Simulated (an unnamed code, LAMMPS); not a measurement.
# Structural relaxation of a frame of liquid Cd30S15Te15 from 2100 K (60 atoms)

Wanted: the relaxed structure of a frame of liquid Cd30S15Te15 from 2100 K (60 atoms) and its electronic structure.

Program: the unnamed code. Level of theory: Kohn-Sham DFT, PBE, PAW (set soft_2), plane waves. Results are calculated unless marked as measured.

## (1) The starting structure

The cell holds 60 atoms: 30 Cd, 15 S and 15 Te. Its edges and angles: a = 12.085 Å, b = 12.085 Å, c = 12.085 Å, α = 90.0°, β = 90.0°, γ = 90.0°. 60 atoms (30 Cd, 15 S, 15 Te) placed at random at 5.43 g/cm³, melted at 2500 K for 10 ps at fixed volume with the Stillinger-Weber II-VI potential (Zhou et al., Phys. Rev. B 88, 085309 (2013)). Snapshot at the end of a hold of 5 ps at 2100 K and fixed volume.

Before any run, some limits are plain. The starting topology of bonds comes from the classical model. The Brillouin zone is sampled at Γ only, in a cell whose shortest periodic width is 12 Å. No spin–orbit coupling is included, so levels derived from the heavy atoms are approximate.

## (2) Single point at the start

A single point comes first, to see the forces before anything moves.

File input.yaml:

```yaml
crystal:
  lattice:
    - [12.085, 0.0, 0.0]
    - [0.0, 12.085, 0.0]
    - [0.0, 0.0, 12.085]
  atoms:
    - { symbol: Cd, position: [0.47727, 0.34477, 0.5569] }
    - { symbol: Cd, position: [0.69667, 0.6164, 0.20907] }
    - { symbol: Cd, position: [0.97179, 0.10925, 0.49404] }
    - { symbol: Cd, position: [0.5616, 0.75924, 0.77712] }
    [... 50 atom lines left out ...]
    - { symbol: Te, position: [0.64014, 0.01324, 0.4433] }
    - { symbol: Te, position: [0.24073, 0.04176, 0.95106] }
    - { symbol: Te, position: [0.60338, 0.08278, 0.12531] }
    - { symbol: Te, position: [0.90598, 0.02632, 0.0179] }
    - { symbol: Te, position: [0.1641, 0.22482, 0.50392] }
    - { symbol: Te, position: [0.65208, 0.5481, 0.84838] }
kpoints:
  mp_grid: { grid: [1, 1, 1] }
hamiltonian:
  xc: pbe
scf:
  occupations: { method: fermi_dirac, width: 0.05 }
output:
  forces: true
  stress: true
  populations: true
  dos:
    method: { smearing: { sigma: 0.15 } }
    de: 0.1
    projected: { site_lists: { Cd: [Cd], S: [S], Te: [Te] } }
  eigenvalues: true
```

On the command line:

```
> dft run input.yaml --threads 4 --pin off --max-ram 8192MiB --backend cpu --events-out ev --progress --plain --runs-dir out
```

The job ended after 46 s (4 threads of Arm Neoverse V1, shared host; peak memory 2.7 GiB; 3 min of CPU time).

The run gave:

```
free energy                             : -365865.7381 eV
free energy per atom                    : -6097.7623 eV/atom
SCF cycles                              : 11
pressure                                : 1.444 GPa
r.m.s. force component                  : 0.9651 eV/Å
longest force                           : 5.061 eV/Å
Fermi energy                            : 8.07 eV
levels partly filled by over 2 per cent : 4
spilling of the projection              : 0.007425
```

The r.m.s. force component of 0.97 eV/Å and the pressure of 1.4 GPa set the starting point.

Length of the force by element:

```tsv
element	coordination	atoms	mean length of the force (eV/Å)	spread	least	most
Cd	all	30	1.14	1.04	0.197	4.81
S	all	15	1.35	1.17	0.108	5.06
Te	all	15	1.49	0.981	0.319	3.67
```

## (3) Cell and atoms relaxed

Cell and atoms are freed together, to release stress as well as forces.

input.yaml, the sections that differ from step 2:

```yaml
output:
  forces: true
relax:
  f_tol: 0.05
  max_steps: 96
  cell: {}
# crystal, kpoints, hamiltonian, scf: as in step 2
```

Wall time 17 min (4 threads); peak memory 2.8 GiB; 67 min of CPU time.

Step by step (22 of 32):

```tsv
step	energy less that of the first step (eV)	largest force component (eV/Å)	pressure (GPa)	volume (Å³)
1	0.0000	4.8174	1.44	1764.98
2	-4.7795	1.6663	0.01	1779.62
4	-10.6553	0.7834	0.15	1769.11
5	-12.0904	0.5952	0.11	1784.41
7	-13.9990	0.4827	0.03	1808.12
8	-14.6643	0.3097	0.07	1821.41
10	-15.7325	0.2562	0.04	1850.00
11	-16.1487	0.2793	0.00	1857.33
13	-16.7100	0.3125	0.06	1864.25
14	-16.8688	0.1875	-0.03	1875.14
16	-17.1123	0.1141	-0.04	1875.76
17	-17.1932	0.1540	0.03	1874.72
19	-17.3005	0.1407	-0.05	1882.25
20	-17.3720	0.1079	-0.07	1886.91
22	-17.4764	0.1096	-0.01	1886.21
23	-17.5037	0.1303	0.04	1882.31
25	-17.5563	0.0892	0.00	1877.75
26	-17.5685	0.2485	0.02	1874.09
28	-17.5856	0.1478	-0.05	1887.27
29	-17.6202	0.0669	0.00	1879.76
31	-17.6328	0.0367	-0.01	1882.85
32	-17.6643	0.0368	0.01	1882.85
```

Relaxation step 28 was tried and not accepted.

```tsv
cell as run	before	after	change
a (Å)	12.085	12.118	+0.3 %
b (Å)	12.085	11.804	-2.3 %
c (Å)	12.085	13.223	+9.4 %
α (°)	90.00	93.17	+3.5 %
β (°)	90.00	91.66	+1.8 %
γ (°)	90.00	85.83	-4.6 %
volume (Å³/atom)	29.42	31.38	+6.7 %
```

The atoms that moved most (Å, as changes of fractional coordinates times the final cell):

```tsv
atom	dx	dy	dz	length
Te60	0.595	0.452	-1.646	1.808
Cd30	0.612	0.450	-1.442	1.629
Te56	0.196	1.597	-0.147	1.615
Cd18	-0.466	1.019	1.124	1.587
Cd11	-0.018	0.379	-1.378	1.429
S39	-1.334	-0.399	-0.287	1.422
Te47	0.956	0.158	-1.018	1.405
Cd27	0.645	-0.339	1.191	1.396
```

The relaxation changed the energy by -294 meV/atom, and atoms moved by 0.89 Å r.m.s., 1.8 Å at most.

## (4) Distances and neighbours after relaxation

Bonds before and after, by the cutoffs listed below:

```tsv
pair	bonds before	bonds after	mean before (Å)	mean after (Å)	spread before (Å)	spread after (Å)
Cd-S	47	53	2.662	2.604	0.180	0.070
Cd-Te	52	58	2.967	2.925	0.237	0.106
S-Te	3	2	2.591	2.517	0.098	0.022
```

Density 5.09 g/cm³, 31.38 Å³ an atom.

Pair distribution functions g(r), in bins of 0.2 Å:

```tsv
r (Å)	total	Cd-Cd	Cd-S	Cd-Te	S-S	S-Te	Te-Te
2.40	0.14	0.00	0.28	0.00	0.00	0.55	0.00
2.60	3.15	0.23	12.15	0.00	0.00	0.52	0.00
2.80	1.66	0.22	0.64	5.77	0.00	0.00	0.00
3.00	1.27	0.00	0.00	4.90	0.00	0.35	0.00
3.20	0.40	0.32	0.49	0.65	0.00	0.31	0.00
3.40	0.35	0.57	0.00	0.42	1.67	0.00	0.00
3.60	0.48	1.17	0.12	0.27	1.05	0.25	0.00
3.80	0.80	1.59	0.46	0.23	1.35	1.16	0.00
4.00	1.00	2.10	0.11	0.63	0.42	1.68	0.81
4.20	1.46	2.00	1.03	0.84	1.88	1.91	2.28
4.40	1.25	0.86	0.60	0.52	2.75	2.75	3.81
4.60	1.29	1.42	1.42	0.78	1.26	1.73	1.54
4.80	1.38	1.51	0.72	0.87	1.48	2.75	2.61
5.00	1.08	0.87	0.74	1.06	1.04	2.15	1.33
5.20	0.91	0.80	1.48	0.68	1.21	0.25	0.98
5.40	0.80	1.15	1.03	0.74	0.23	0.46	0.00
5.60	0.93	1.01	1.01	0.75	1.05	0.73	1.29
5.80	0.92	0.80	1.19	1.23	0.78	0.39	0.20
```

Bonds by pair of elements; cutoffs follow the first minimum of g(r), held within bounds set by covalent radii, and pairs that aren't listed don't count as bonded:

```tsv
pair A-B	cutoff (Å)	bonds	mean length (Å)	spread (Å)	shortest (Å)	B about A	A about B
Cd-S	3.02	53	2.60	0.07	2.44	1.77	3.53
Cd-Te	3.38	58	2.92	0.106	2.76	1.93	3.87
S-Te	2.75	2	2.52	0.022	2.50	0.133	0.133
```

How many atoms have how many bonded neighbours:

```tsv
element	mean	2	3	4	5
Cd	3.7	3	4	22	1
S	3.67	0	5	10	0
Te	4	0	2	11	2
```

Bond angles (no mean is given where the spread exceeds 20°):

```tsv
angle	count	mean (°)	spread (°)
Cd-Te-Cd	87	-	-
S-Cd-Te	85	110	18.7
Cd-S-Cd	71	107	19.8
Te-Cd-Te	41	108	16.4
S-Cd-S	31	-	-
```

Bond length by coordination (bonds to H left out):

```tsv
element	coordination	atoms	mean bond length (Å)
Cd	2	3	2.75
Cd	3	4	2.75
Cd	4	22	2.77
Cd	5	1	2.92
S	3	5	2.55
S	4	10	2.62
Te	3	2	2.81
Te	4	11	2.91
Te	5	2	2.99
```

Rings of the network by King's shortest-path rule, up to 12 atoms, one path for each pair of neighbours; H, halogens, alkali and alkaline-earth atoms are left out, and the last column divides by all other atoms, bonded or not:

```tsv
ring size (atoms)	rings	per network atom
4	18	0.3
5	2	0.033
6	49	0.817
7	5	0.083
8	41	0.683
9	2	0.033
10	1	0.017
```

With the cutoffs above, 73 % of Cd atoms have 4, 67 % of S atoms have 4 and 73 % of Te atoms have 4 bonded neighbours. Rings of 6 atoms are the most common (42 % of those counted); sizes run from 4 to 10.

## (5) Single point at the relaxed geometry

The electronic structure is read at the final geometry, in a run of its own.

File input.yaml:

```yaml
crystal:
  lattice:
    - [12.10872, 0.43238, -0.17725]
    - [0.43238, 11.79084, -0.34248]
    - [-0.17725, -0.34248, 13.21726]
  atoms:
    - { symbol: Cd, position: [0.55325, 0.28293, 0.52946] }
    - { symbol: Cd, position: [0.69667, 0.58252, 0.22021] }
    - { symbol: Cd, position: [0.9451, 0.09767, 0.51995] }
    - { symbol: Cd, position: [0.52887, 0.75361, 0.75888] }
    [... 50 atom lines left out ...]
    - { symbol: Te, position: [0.59436, 0.99165, 0.4739] }
    - { symbol: Te, position: [0.25196, 0.17656, 0.94361] }
    - { symbol: Te, position: [0.56404, 0.05559, 0.12403] }
    - { symbol: Te, position: [0.92819, 0.99712, 0.02726] }
    - { symbol: Te, position: [0.16329, 0.16792, 0.57431] }
    - { symbol: Te, position: [0.69822, 0.58121, 0.72532] }
kpoints:
  mp_grid: { grid: [1, 1, 1] }
hamiltonian:
  xc: pbe
scf:
  occupations: { method: fermi_dirac, width: 0.05 }
output:
  forces: true
  stress: true
  populations: true
  dos:
    method: { smearing: { sigma: 0.1 } }
    de: 0.1
    projected: { site_lists: { Cd: [Cd], S: [S], Te: [Te] } }
  eigenvalues: true
  write_density: true
  write_potential: true
  volumetric_format: npy
  elf: true
```

Elapsed: 48 s, on 4 threads; peak memory 2.9 GiB; 3.1 min of CPU time.

Numbers from this run:

* free energy: -365883.4024 eV
* free energy per atom: -6098.0567 eV/atom
* SCF cycles: 9
* pressure: 0.01456 GPa
* r.m.s. force component: 0.01062 eV/Å
* longest force: 0.04144 eV/Å
* Fermi energy: 7.231 eV
* gap (highest filled to lowest empty level): 0.7685 eV
* spilling of the projection: 0.006638

Density of states as counts of states in windows of 1 eV (from the Fermi level), total and the larger projections:

```tsv
from (eV)	to (eV)	total	Cd d	Te p	S p	Cd s	Te s	S s
-14	-13	8.0	0.4	0.2	0.1	0.6	0.7	6.0
-13	-12	22.0	1.6	0.1	0.1	1.6	0.1	18.4
-12	-11	18.6	2.0	0.1	0.0	1.3	14.9	0.2
-11	-10	11.4	1.5	0.1	0.2	0.4	8.6	0.6
-10	-9	8.7	8.3	0.1	0.2	0.0	0.0	0.0
-9	-8	280.9	270.9	1.9	3.0	0.9	2.5	1.4
-8	-7	10.4	9.4	0.0	0.1	0.1	0.3	0.5
-7	-6	0.0	0.0	0.0	0.0	0.0	0.0	0.0
-6	-5	7.8	0.3	2.0	2.7	2.6	0.1	0.1
-5	-4	34.8	1.2	8.8	12.5	10.5	0.7	0.6
-4	-3	30.9	0.9	9.7	13.8	4.8	0.5	0.5
-3	-2	46.0	1.3	18.4	21.8	2.0	0.3	0.2
-2	-1	49.5	1.4	25.1	19.0	1.6	0.2	0.2
-1	0	10.9	0.2	6.6	2.3	1.1	0.1	0.1
0	1	5.0	0.0	1.1	0.7	2.2	0.2	0.2
1	2	26.9	0.1	5.4	3.9	11.1	0.4	0.6
2	3	32.1	0.1	4.7	4.0	10.6	0.3	0.2
3	4	31.4	0.1	1.8	1.5	3.4	0.1	0.1
4	5	40.5	0.0	1.2	1.0	1.8	0.0	0.0
```

The stored curve holds about 540 of the 930 electrons; the rest, give or take the few that broadening carries across the Fermi level, lie in deeper levels below its range.

The levels nearest the highest filled one (over half full), pooled over k-points and spins:

```tsv
level less the highest filled one (eV)	occupation
-0.567	2
-0.560	2
-0.476	2
-0.419	2
-0.149	2
0	2.00
0.768	0.001
1.27	0
1.44	0
1.46	0
1.58	0
1.66	0
```

The largest share in the top eV of filled states is Te p (59 % of the projected weight), and in the lowest eV of empty states Cd s (47 % of the projected weight).

## (6) Outcome

```yaml
energy_change_in_the_relaxation: -294.4 meV/atom
r_m_s_displacement: 0.887 Å
largest_displacement: 1.808 Å
free_energy_per_atom: -6098.0567 eV/atom
pressure: 0.01456 GPa
r_m_s_force_component: 0.01062 eV/Å
spacing_of_highest_filled_and_lowest_empty_level: 0.7685 eV
wall_time_of_the_3_dft_runs: 19 min
```

In words: Relaxation lowers the energy by 294 meV/atom and moves atoms by 0.89 Å r.m.s.; the r.m.s. force component goes from 0.97 to 0.011 eV/Å, the pressure goes from 1.4 to 0.015 GPa. Displacements are taken in the final cell, so they leave out its strain. By the final cutoffs 11 of 102 bonded pairs parted and 22 joined. The cell grew by 6.7 % in volume. First to last step the energy falls by 17.664 eV; the largest move, 1.81 Å, is that of Te60. The Cd-S bonds go from 2.662 Å (spread 0.180) to 2.604 Å (spread 0.070), and their number from 47 to 53. With the cutoffs above, 73 % of Cd atoms have 4, 67 % of S atoms have 4 and 73 % of Te atoms have 4 bonded neighbours. Between filled and empty levels lie 0.768 eV (at Γ alone); a semilocal functional tends to put such gaps too low. In a disordered cell it changes from sample to sample and from frame to frame.

What to keep in mind: The starting topology of bonds comes from the classical model; in DFT 11 of its 102 bonded pairs passed out of the cutoffs and 22 came within them. The cell edges changed by +0, -2 and +9 % with the Γ point alone; in so small a cell a change of shape can follow the discrete levels, so shape, energy gain and any gap at the end may be artefacts of the sampling.

[Logs are printed without paths, hosts, clocks, repeated set-up lines and the standing remarks that a program may print on its own settings, such as how far it seeks lower states.]

[Hosts, paths, dates, database ids (printed as entryN), source tags and the programs' standing remarks are cut or masked in the printed files.]
